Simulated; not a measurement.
An input for the program (BaSnF6 (R-3)):

```yaml
crystal:
  lattice:
    - [7.402572944, 4.273877482, 4.9374746414]
    - [-7.402572944, 4.273877482, 4.9374746414]
    - [0.0, -4.273877482, 2.4687373207]
  atoms:
    - { symbol: Ba, position: [0.0, 0.0, 0.0] }
    - { symbol: Sn, position: [0.25, 0.25, 0.5] }
    - { symbol: F, position: [0.13511899, 0.081940395, 0.56937845] }
    - { symbol: F, position: [0.284689225, 0.13511899, 0.16388079] }
    - { symbol: F, position: [0.418059605, 0.215310775, 0.72976202] }
    - { symbol: F, position: [0.215310775, 0.36488101, 0.83611921] }
    - { symbol: F, position: [0.36488101, 0.418059605, 0.43062155] }
    - { symbol: F, position: [0.081940395, 0.284689225, 0.27023798] }
    - { symbol: Ba, position: [0.0, 0.5, 0.0] }
    - { symbol: Sn, position: [0.25, 0.75, 0.5] }
    - { symbol: F, position: [0.13511899, 0.581940395, 0.56937845] }
    - { symbol: F, position: [0.284689225, 0.63511899, 0.16388079] }
    - { symbol: F, position: [0.418059605, 0.715310775, 0.72976202] }
    - { symbol: F, position: [0.215310775, 0.86488101, 0.83611921] }
    - { symbol: F, position: [0.36488101, 0.918059605, 0.43062155] }
    - { symbol: F, position: [0.081940395, 0.784689225, 0.27023798] }
    - { symbol: Ba, position: [0.5, 0.0, 0.0] }
    - { symbol: Sn, position: [0.75, 0.25, 0.5] }
    - { symbol: F, position: [0.63511899, 0.081940395, 0.56937845] }
    - { symbol: F, position: [0.784689225, 0.13511899, 0.16388079] }
    - { symbol: F, position: [0.918059605, 0.215310775, 0.72976202] }
    - { symbol: F, position: [0.715310775, 0.36488101, 0.83611921] }
    - { symbol: F, position: [0.86488101, 0.418059605, 0.43062155] }
    - { symbol: F, position: [0.581940395, 0.284689225, 0.27023798] }
    - { symbol: Ba, position: [0.5, 0.5, 0.0] }
    - { symbol: Sn, position: [0.75, 0.75, 0.5] }
    - { symbol: F, position: [0.63511899, 0.581940395, 0.56937845] }
    - { symbol: F, position: [0.784689225, 0.63511899, 0.16388079] }
    - { symbol: F, position: [0.918059605, 0.715310775, 0.72976202] }
    - { symbol: F, position: [0.715310775, 0.86488101, 0.83611921] }
    - { symbol: F, position: [0.86488101, 0.918059605, 0.43062155] }
    - { symbol: F, position: [0.581940395, 0.784689225, 0.27023798] }
kpoints:
  mp_grid: { grid: [1, 1, 2] }
hamiltonian:
  xc: lda
scf:
  occupations: { method: fixed }
gw:
  n_empty_bands: 492
  ecut_chi: 60.0
  qp_bands: [v1, c1]
  qp_kpoints: band_edges
  screening: { model: contour_deformation }
```

```sh
dft run input.yaml --threads 16 --pin off --max-ram 36864MiB --backend cpu --events-out ev --progress --plain --runs-dir out
```

**Question.** Estimate wall time and host memory on 16 threads of Arm Neoverse V2, shared host.

It took 24 s; on shared hardware allow 12 s to 49 s. Peak host memory was 2.7 GiB. The sizes that set the cost: 9127 plane waves a state, 2 irreducible k points, 624 bands summed, 497 plane waves in the screening and 8 SCF cycles.

The screening grows as filled bands × empty bands × pairs of k points, times the square of the screening basis for the matrix.

[Paths, hosts, dates, memory and timing lines, banners, echoed tables and standing remarks are left out of the program output.]

[Logs are printed without paths, hosts, clocks, repeated set-up lines and the standing remarks that a program may print on its own settings, such as how far it seeks lower states.]

[Runs of the session that timed out or met a known fault of the program may be left out.]

[Cells called generated may have been cut or substituted from an entry of the Crystallography Open Database or the Materials Project.]

[Hosts, paths, dates, database ids (printed as entryN), source tags and the programs' standing remarks are cut or masked in the printed files.]
